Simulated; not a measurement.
**V_O (0) in a 72-atom cell of SiO2 (P3_121)**

How does the lattice of SiO2 (P3_121) respond to V_O at charge 0, and which states lie at the filling edge? The model is a cell of 72 host atoms with 1 O taken out.

Main program and level: unnamed code; plane-wave PAW DFT, r2SCAN; relaxation and single points of a defect supercell.

## (1) The starting structure

The cell holds 71 atoms: 24 Si and 47 O. Cell: a = 9.695 Å, b = 9.695 Å, c = 10.671 Å, α = 90.0°, β = 90.0°, γ = 120.0°. It derives from SiO2 (space group P3_121). Nearest the centre at fractional (0.293, 0.428, 0.559): Si10 at 1.59 Å, Si29 at 1.59 Å, O15 at 2.58 Å, O33 at 2.58 Å, O9 at 2.59 Å, O34 at 2.60 Å, O4 at 2.61 Å, O14 at 2.61 Å.

Structure file:

```xyz
71
Lattice="9.6946 0.0000 0.0000 -4.8473 8.3957 0.0000 0.0000 0.0000 10.6706" Properties=species:S:1:pos:R:3 pbc="T T T"
Si    1.2870    2.2292    0.0000
Si   -1.1366    1.9687    3.5569
Si    2.2732    0.0000    1.7784
O     0.3026    1.7346    4.1860
O     0.7701    3.5926    0.6291
O    -1.0727    3.0685    2.4076
O     1.3509    1.1294    1.1493
O     3.1938    0.6052    2.9277
O     2.7263    2.4633    4.7062
Si    1.2870    2.2292    5.3353
Si   -1.1366    1.9687    8.8921
Si    2.2732    0.0000    7.1137
O     0.3026    1.7346    9.5213
O    -1.0727    3.0685    7.7428
O     1.3509    1.1294    6.4846
O     3.1938    0.6052    8.2630
O     2.7263    2.4633   10.0414
Si   -1.1366    6.4271    0.0000
Si   -3.5603    6.1666    3.5569
Si   -0.1504    4.1979    1.7784
O    -2.1210    5.9325    4.1860
O    -1.6535    7.7905    0.6291
O    -3.4964    7.2664    2.4076
O    -1.0727    5.3273    1.1493
O     0.7701    4.8031    2.9277
O     0.3026    6.6611    4.7062
Si   -1.1366    6.4271    5.3353
Si   -3.5603    6.1666    8.8921
Si   -0.1504    4.1979    7.1137
O    -2.1210    5.9325    9.5213
O    -1.6535    7.7905    5.9644
O    -3.4964    7.2664    7.7428
O    -1.0727    5.3273    6.4846
O     0.7701    4.8031    8.2630
O     0.3026    6.6611   10.0414
Si    6.1343    2.2292    0.0000
Si    3.7107    1.9687    3.5569
Si    7.1205    0.0000    1.7784
O     5.1499    1.7346    4.1860
O     5.6174    3.5926    0.6291
O     3.7746    3.0685    2.4076
O     6.1982    1.1294    1.1493
O     8.0410    0.6052    2.9277
O     7.5736    2.4633    4.7062
Si    6.1343    2.2292    5.3353
Si    3.7107    1.9687    8.8921
Si    7.1205    0.0000    7.1137
O     5.1499    1.7346    9.5213
O     5.6174    3.5926    5.9644
O     3.7746    3.0685    7.7428
O     6.1982    1.1294    6.4846
O     8.0410    0.6052    8.2630
O     7.5736    2.4633   10.0414
Si    3.7107    6.4271    0.0000
Si    1.2870    6.1666    3.5569
Si    4.6969    4.1979    1.7784
O     2.7263    5.9325    4.1860
O     3.1938    7.7905    0.6291
O     1.3509    7.2664    2.4076
O     3.7746    5.3273    1.1493
O     5.6174    4.8031    2.9277
O     5.1499    6.6611    4.7062
Si    3.7107    6.4271    5.3353
Si    1.2870    6.1666    8.8921
Si    4.6969    4.1979    7.1137
O     2.7263    5.9325    9.5213
O     3.1938    7.7905    5.9644
O     1.3509    7.2664    7.7428
O     3.7746    5.3273    6.4846
O     5.6174    4.8031    8.2630
O     5.1499    6.6611   10.0414
```

Screening for the image-charge correction: ε∞ = (2.49, 2.49, 2.52), ε0 = (4.64, 4.64, 4.86), computed on the host (DFPT, PBEsol, on the r2SCAN cell), and a cell off the functional's own equilibrium shifts the ionic part.

The relaxed host is scaled by −1.5 % along all axes; the dielectric constants are those of the unstrained host.

The cell's shortest repeat is 9.7 Å.

## (2) Geometry, r2SCAN

Each atom starts 0.05 Å or so off its site in a random direction. Forces are taken at one point at (¼, ¼, ¼).

Contents of q0.relax/input.yaml:

```yaml
crystal:
  lattice:
    - [4.84728554, 0.0, 0.0]
    - [-2.42364277, 4.19787241, 0.0]
    - [0.0, 0.0, 5.33528674]
  atoms:
    - { symbol: Si, position: [0.53102872, 0.53102872, 0.0] }
    - { symbol: Si, position: [0.0, 0.46897128, 0.66666667] }
    - { symbol: Si, position: [0.46897128, 0.0, 0.33333333] }
    - { symbol: O, position: [0.26903805, 0.413213, 0.78458424] }
    - { symbol: O, position: [0.586787, 0.85582505, 0.11791757] }
    - { symbol: O, position: [0.14417495, 0.73096195, 0.4512509] }
    - { symbol: O, position: [0.413213, 0.26903805, 0.21541576] }
    - { symbol: O, position: [0.73096195, 0.14417495, 0.5487491] }
    - { symbol: O, position: [0.85582505, 0.586787, 0.88208243] }
  supercell: [2, 2, 2]
  defects: [{ vacancy: 13 }]
basis:
  ecutwfc: 500
  xc_grid: 2
hamiltonian:
  xc: r2scan
  pseudopotentials: { kind: paw, paw: { folder: soft_1 } }
kpoints:
  mp_grid: { grid: [1, 1, 1], shift: [0.25, 0.25, 0.25] }
scf:
  occupations: { method: fixed }
  max_iter: 100
output:
  forces: true
  charged_corrections: { epsilon: [2.49, 2.49, 2.52], static_epsilon: [4.64, 4.64, 4.86] }
relax:
  f_tol: 0.02
  max_steps: 80
  random_displacement: { amplitude: 0.05, seed: 8556 }
checkpoint:
  write: "../q0.relax.run"
  compress: false
  write_wavefunctions: true
  write_every: 100000
```

The run is started by

```console
> dft run input.yaml --threads 4 --pin off --max-ram 15073MiB --backend cpu --events-out ev --progress --plain --runs-dir out
```

Numbers of over 12 decimals in the logs are rounded to 6 here.

The log of the run:

```text
[... repeated set-up lines and file paths are left out, and long positions are rounded to six places ...]
Engine: dft, aarch64-unknown-linux-gnu
Pseudopotentials: kind: paw
Pseudopotential: Si, paw, valence charge 4, recommended cutoff 500 eV (meta_gga), soft_1/Si.paw
Pseudopotential: O, paw, valence charge 6, recommended cutoff 500 eV (meta_gga), soft_1/O.paw
Functional definition: r2SCAN
  parameter k0 = 0.174
  parameter k1 = 0.065
  parameter a1 = 4.9479
  exchange = r2scan_x(k0 = k0, k1 = k1, a1 = a1)
  correlation = r2scan_c
Crystal: 71 atoms, lattice volume = 868.512 Å³
Basis set: ecut = 500 eV, 22125 PW (Γ), exchange–correlation on 144×144×160 points (8 copies of the dense FFT grid, shifted against one another)
Bands: 260, of which v1, the nominal top of the filled ones, is band 189 counted from 1 (188 counted from 0)
Symmetry: 1 space group operations
k-points: 1
Non-local potential: Si, projectors of the file, l = 0: 2, l = 1: 2, l = 2: 1
Non-local potential: O, projectors of the file, l = 0: 2, l = 1: 2, l = 2: 1
PAW form: soft (Blöchl's): semilocal exchange-correlation on the pseudo side does not see the compensation charge
PAW frozen core: Si, regenerated for the run's functional (the file was generated under x = pbe(κ = 0.804, μ = 0.219515), c = pbe(β = 0.066725))
PAW frozen core: O, regenerated for the run's functional (the file was generated under x = pbe(κ = 0.804, μ = 0.219515), c = pbe(β = 0.066725))
PAW one-centre angular grid: Si, 302 points (default); XC on 160 Gauss nodes
PAW one-centre angular grid: O, 302 points (default); XC on 160 Gauss nodes
Initial density: superposition of atomic densities (chi_scale 0.1, normalization cell, long waves kept (reshape's long-wave potential 0.19 eV rms))
Initial wavefunctions: pseudopotential atomic-orbital guess
Functional: x = r2scan, c = r2scan; τ floored in thin density (d = 2e-4 eV/Å³)
SCF iter   1: F=—  HF=-42176.232062 eV  |F-HF|=—  |Δ(HF+E_count)|=         —  Δρ=1.37e-1  dr2=1.47e2  dr2_τ=1.77e1  ethr=3.10e-3  ⟨swp⟩=6.0  Hψ=999  notcnv=0  defer=69
preconditioner: auto → Resta (q_TF=auto, 2.375 Å⁻¹)  ε∞=2.5  [insulator: Δε(μ)=4.382 eV  Ē_g=19.686 eV  n_scr=212 (ndim 8)  ℏωp=24.5 eV  f_vac=0.002  ε∞_Penn≈2.5]
SCF iter   2: F=—  HF=-42141.509128 eV  |F-HF|=—  |Δ(HF+E_count)|=    3.47e1  Δρ=4.49e-2  dr2=9.17e0  dr2_τ=2.90e0  ethr=3.10e-3  ⟨swp⟩=4.0  Hψ=618  notcnv=0  defer=68
SCF iter   3: F=—  HF=-42144.480410 eV  |F-HF|=—  |Δ(HF+E_count)|=    2.97e0  Δρ=2.20e-2  dr2=2.31e0  dr2_τ=1.68e-1  ethr=2.43e-3  ⟨swp⟩=3.0  Hψ=272  notcnv=0  defer=69
SCF iter   4: F=—  HF=-42144.891362 eV  |F-HF|=—  |Δ(HF+E_count)|=   4.11e-1  Δρ=2.34e-3  dr2=3.11e-2  dr2_τ=4.77e-3  ethr=6.12e-4  ⟨swp⟩=4.0  Hψ=391  notcnv=0  defer=69
SCF iter   5: F=—  HF=-42144.899218 eV  |F-HF|=—  |Δ(HF+E_count)|=   7.86e-3  Δρ=1.22e-3  dr2=8.82e-3  dr2_τ=1.22e-3  ethr=8.22e-6  ⟨swp⟩=3.0  Hψ=427  notcnv=0  defer=69
SCF iter   6: F=—  HF=-42144.899715 eV  |F-HF|=—  |Δ(HF+E_count)|=   4.98e-4  Δρ=2.01e-4  dr2=2.97e-4  dr2_τ=3.33e-5  ethr=2.33e-6  ⟨swp⟩=2.0  Hψ=355  notcnv=0  defer=69
SCF iter   7: F=—  HF=-42144.899981 eV  |F-HF|=—  |Δ(HF+E_count)|=   2.66e-4  Δρ=7.29e-5  dr2=3.11e-5  dr2_τ=3.90e-6  ethr=7.86e-8  ⟨swp⟩=2.0  Hψ=385  notcnv=0  defer=69
SCF iter   8: F=-42144.899984 eV  HF=-42144.899983 eV  |F-HF|=6.02e-7  |Δ(HF+E_count)|=   2.04e-6  Δρ=2.31e-5  dr2=3.25e-6  dr2_τ=4.46e-7  ethr=2.65e-9  ⟨swp⟩=5.0  Hψ=943  notcnv=0
SCF 1 converged in 8 iterations: F = -42144.899984 eV  dr2 = 3.25e-6
  greatest PAW one-centre occupation: 0.878 electrons in one spin orbital (limit 2), on the O atom at site 13 (counted from 0), in its partial waves of l = 0
relax step   1: F+E_penalty+E_count = -42144.89998350 eV  Δ(F+E_penalty+E_count) = +0.000e0 eV  max|allowed force component| = 5.101e0 eV/Å  Δτ_max = 0.0000 Å  (8 SCF iters, dr2 threshold 1.00e-5 eV, accepted)
[... the SCF cycles and remarks between the steps are left out from here to the last step ...]
relax step   2: F+E_penalty+E_count = -42148.27383869 eV  Δ(F+E_penalty+E_count) = -3.374e0 eV  max|allowed force component| = 3.169e0 eV/Å  Δτ_max = 0.1997 Å  (6 SCF iters, dr2 threshold 1.00e-4 eV, accepted)
relax step   3: F+E_penalty+E_count = -42150.21283776 eV  Δ(F+E_penalty+E_count) = -1.939e0 eV  max|allowed force component| = 1.238e0 eV/Å  Δτ_max = 0.2000 Å  (6 SCF iters, dr2 threshold 1.00e-4 eV, accepted)
relax step   4: F+E_penalty+E_count = -42150.58041306 eV  Δ(F+E_penalty+E_count) = -3.676e-1 eV  max|allowed force component| = 2.813e-1 eV/Å  Δτ_max = 0.1529 Å  (6 SCF iters, dr2 threshold 1.00e-4 eV, accepted)
relax step   5: F+E_penalty+E_count = -42150.60857682 eV  Δ(F+E_penalty+E_count) = -2.816e-2 eV  max|allowed force component| = 7.560e-2 eV/Å  Δτ_max = 0.0525 Å  (7 SCF iters, dr2 threshold 4.95e-6 eV, accepted)
relax step   6: F+E_penalty+E_count = -42150.61040538 eV  Δ(F+E_penalty+E_count) = -1.829e-3 eV  max|allowed force component| = 3.903e-2 eV/Å  Δτ_max = 0.0164 Å  (8 SCF iters, accepted)
SCF iter   1: F=—  HF=-42150.609696 eV  |F-HF|=—  |Δ(HF+E_count)|=         —  Δρ=2.10e-4  dr2=2.87e-4  dr2_τ=3.38e-3  ethr=6.70e-7  ⟨swp⟩=5.0  Hψ=519  notcnv=0  defer=69
SCF iter   2: F=—  HF=-42150.609854 eV  |F-HF|=—  |Δ(HF+E_count)|=   1.59e-4  Δρ=1.27e-4  dr2=1.08e-4  dr2_τ=4.04e-6  ethr=7.60e-8  ⟨swp⟩=2.0  Hψ=452  notcnv=0  defer=69
SCF iter   3: F=—  HF=-42150.609847 eV  |F-HF|=—  |Δ(HF+E_count)|=   7.20e-6  Δρ=4.90e-5  dr2=1.33e-5  dr2_τ=2.22e-6  ethr=2.87e-8  ⟨swp⟩=2.0  Hψ=374  notcnv=0  defer=65
SCF iter   4: F=—  HF=-42150.610528 eV  |F-HF|=—  |Δ(HF+E_count)|=   6.81e-4  Δρ=2.03e-5  dr2=1.94e-6  dr2_τ=1.87e-7  ethr=3.53e-9  ⟨swp⟩=2.0  Hψ=308  notcnv=0  defer=64
SCF iter   5: F=—  HF=-42150.610529 eV  |F-HF|=—  |Δ(HF+E_count)|=   4.23e-7  Δρ=7.82e-6  dr2=4.58e-7  dr2_τ=6.63e-8  ethr=5.13e-10  ⟨swp⟩=2.0  Hψ=374  notcnv=0  defer=64
SCF iter   6: F=-42150.610529 eV  HF=-42150.610529 eV  |F-HF|=2.07e-8  |Δ(HF+E_count)|=   8.98e-8  Δρ=2.44e-6  dr2=4.06e-8  dr2_τ=1.71e-9  ethr=2.65e-11  ⟨swp⟩=3.0  Hψ=972  notcnv=0
SCF 7 converged in 6 iterations: F = -42150.610529 eV  dr2 = 4.06e-8
relax step   7: F+E_penalty+E_count = -42150.61052870 eV  Δ(F+E_penalty+E_count) = -1.233e-4 eV  max|allowed force component| = 8.985e-3 eV/Å  Δτ_max = 0.0050 Å  (6 SCF iters, accepted)
NSCF: frozen V_eff on 1 k-points
the band table was solved once a step of the walk had ended and its energy, with any forces and stress, was formed, with the checks that follow a solve (1404 applications of the Hamiltonian). They found nothing against the state; [...]
iter 1 solved again at ethr=1.07e-11 eV; its pass at ethr=3.10e-3 eV (dr2=4.05e-8 eV) is discarded
SCF iter   1: F=—  HF=-42150.610529 eV  |F-HF|=—  |Δ(HF+E_count)|=         —  Δρ=2.43e-6  dr2=4.05e-8  dr2_τ=1.71e-9  ethr=1.07e-11  ⟨swp⟩=1.0  Hψ=721  notcnv=0
SCF iter   2: F=-42150.610529 eV  HF=-42150.610529 eV  |F-HF|=4.14e-9  |Δ(HF+E_count)|=   8.63e-9  Δρ=1.11e-6  dr2=9.21e-9  dr2_τ=1.88e-10  ethr=1.07e-11  ⟨swp⟩=4.0  Hψ=717  notcnv=0
SCF 8 converged in 2 iterations: F = -42150.610529 eV  dr2 = 9.21e-9
NSCF: frozen V_eff on 1 k-points
the band table was solved once a step of the walk had ended and its energy, with any forces and stress, was formed, with the checks that follow a solve (913 applications of the Hamiltonian). They found nothing against the state; [...]
SCF converged after 2 iterations
Free energy (F): -42150.610529 eV
Harris-Foulkes:  -42150.610529 eV  (|F-HF|=4.14e-9)
Internal energy: -42150.610529 eV  (E = F + TS)
E sigma→0 (E₀):  -42150.610529 eV
Fermi energy:    2.971433 eV
--- Per-component energies (eV) ---
  E_band       = -1762.919225
  E_kinetic    = 9236.849769
  E_local      = -22425.867155  (includes V_loc(G=0)·N_el)
  E_nonlocal   = 2942.445469
  E_hartree    = 8225.921742
  E_xc         = -4654.667329
  E_vxc        = -6124.600300  (∫ρ·V_xc dr)
  E_paw        = -20239.365189  (= ΣΔE_a)
  E_vpaw       = -2224.867269  (= ΣTr[D̂ρ^β])
  E_aug_tail   = 0.013128  (compensation charges beyond the density's cutoff)
  E_vtau       = 381.263608  (kinetic-family band-sum trace: ∫τ·v_τ [+ j·A + Jᵃ·Aᵃ] dr)
  E_ewald      = -15232.605338
  E_core_change = -3.335627  (= ΣΔE_core)
  E_smearing   = -0.000000  (= −TS)
  E_closure    = 0.000000  (closes the sum)
  Σ components = -42150.610529   (vs F -42150.610529, Δ=0.00e0)
--- Forces (eV/Å), atoms counted from 1 ---
  atom   1  Si    -0.00043738     0.00066738    -0.00108430
  atom   2  Si     0.00304599     0.00063988     0.00304233
  [... 1 atom left out ...]
  atom   4  O     -0.00289464    -0.00329050    -0.00549064
  [... 4 atoms left out ...]
  atom   9  O      0.00247115    -0.00205983    -0.00297146
  atom  10  Si    -0.00217624     0.00900244     0.00242408
  [... 3 atoms left out ...]
  atom  14  O     -0.00351543    -0.00066462     0.00615972
  atom  15  O      0.00295083    -0.00773262     0.00032862
  [... 9 atoms left out ...]
  atom  25  O     -0.00088142     0.00014486    -0.00108351
  atom  26  O      0.00051075     0.00052579    -0.00065562
  [... 2 atoms left out ...]
  atom  29  Si     0.00540824    -0.00165292    -0.00643711
  [... 3 atoms left out ...]
  atom  33  O     -0.00421435     0.00519616     0.00077279
  atom  34  O     -0.00057247     0.00283867     0.00316059
  [... 37 atoms left out ...]
  max |Σ_I F_I| component: 1.07e-3 eV/Å
--- Band table (eV) ---
  k-point 0: bands = ["-17.8654", "-17.7041", "-17.6962", "-17.6305", [... 252 left out ...] "15.2576", "15.3177", "15.3453", "15.4059"]
--- Relaxed structure (7 steps of the walk, 7 accepted, 0 SCFs on fresh bases) ---
  F+E_penalty+E_count = -42150.61052870 eV   max|allowed force component| = 8.985e-3 eV/Å
  atoms:
    - { symbol: Si, position: [0.265885, 0.266061, 0.000806] }
    - { symbol: Si, position: [-0.002175, 0.235588, 0.336574] }
    [... 1 atom left out ...]
    - { symbol: O, position: [0.138848, 0.221460, 0.402607] }
    [... 4 atoms left out ...]
    - { symbol: O, position: [0.432777, 0.317781, 0.449804] }
    - { symbol: Si, position: [0.267259, 0.283298, 0.517053] }
    [... 3 atoms left out ...]
    - { symbol: O, position: [0.069956, 0.353090, 0.715665] }
    - { symbol: O, position: [0.210187, 0.133399, 0.611733] }
    [... 9 atoms left out ...]
    - { symbol: O, position: [0.362989, 0.567951, 0.279976] }
    - { symbol: O, position: [0.444321, 0.810499, 0.434286] }
    [... 2 atoms left out ...]
    - { symbol: Si, position: [0.242096, 0.470244, 0.651222] }
    [... 3 atoms left out ...]
    - { symbol: O, position: [0.222476, 0.609633, 0.585572] }
    - { symbol: O, position: [0.371606, 0.551729, 0.764748] }
    [... 37 atoms left out ...]
```

The job ended after 2 min (4 threads of Arm Neoverse V2, shared host; peak memory 2.1 GiB).

Step by step:

```csv
step,energy less that of the first step (eV),largest force component (eV/Å)
1,0.0000,5.1009
2,-3.3739,3.1695
3,-5.3129,1.2376
4,-5.6804,0.2813
5,-5.7086,0.0756
6,-5.7104,0.0390
7,-5.7105,0.0090
```

The atoms that moved most (Å, from the sites as typed, ahead of the random displacement, the mean shift of all atoms taken out):

| atom | dx | dy | dz | length |
| --- | --- | --- | --- | --- |
| O33 | 0.276 | -0.207 | -0.240 | 0.420 |
| Si29 | 0.220 | -0.248 | -0.169 | 0.372 |
| O34 | 0.160 | -0.169 | -0.106 | 0.256 |
| Si10 | -0.068 | 0.151 | 0.178 | 0.243 |
| O9 | -0.070 | 0.206 | 0.090 | 0.235 |
| O8 | -0.151 | 0.013 | 0.133 | 0.201 |
| O26 | 0.078 | 0.145 | -0.076 | 0.181 |
| O4 | -0.028 | 0.126 | 0.106 | 0.168 |

The largest force component ends at 0.0090 eV/Å, within the tolerance of 0.02 eV/Å. The energy fell by 5.71 eV, counted from the randomly displaced start.

The atoms nearest to the centre after the run:

```
atom  distance (Å)
Si29         1.261
Si10         1.369
 O33         2.206
  O9         2.401
 O34         2.435
  O4         2.457
 O14         2.538
 O15         2.611
```

Among the atoms that came to bonding distance: Si10–Si29 2.42 Å (from 3.02).

[end of part 1 of 2]

[Logs are printed without paths, hosts, clocks, repeated set-up lines and the standing remarks that a program may print on its own settings, such as how far it seeks lower states.]

[Hosts, paths, dates, database ids (printed as entryN), source tags and the programs' standing remarks are cut or masked in the printed files.]

[A defect's name tells the site on which it was built; relaxed atoms can leave that site.]

[For some hosts the program warned that the k-mesh of the response run may be too coarse for force constants and the static dielectric constant; such warnings are not shown here.]
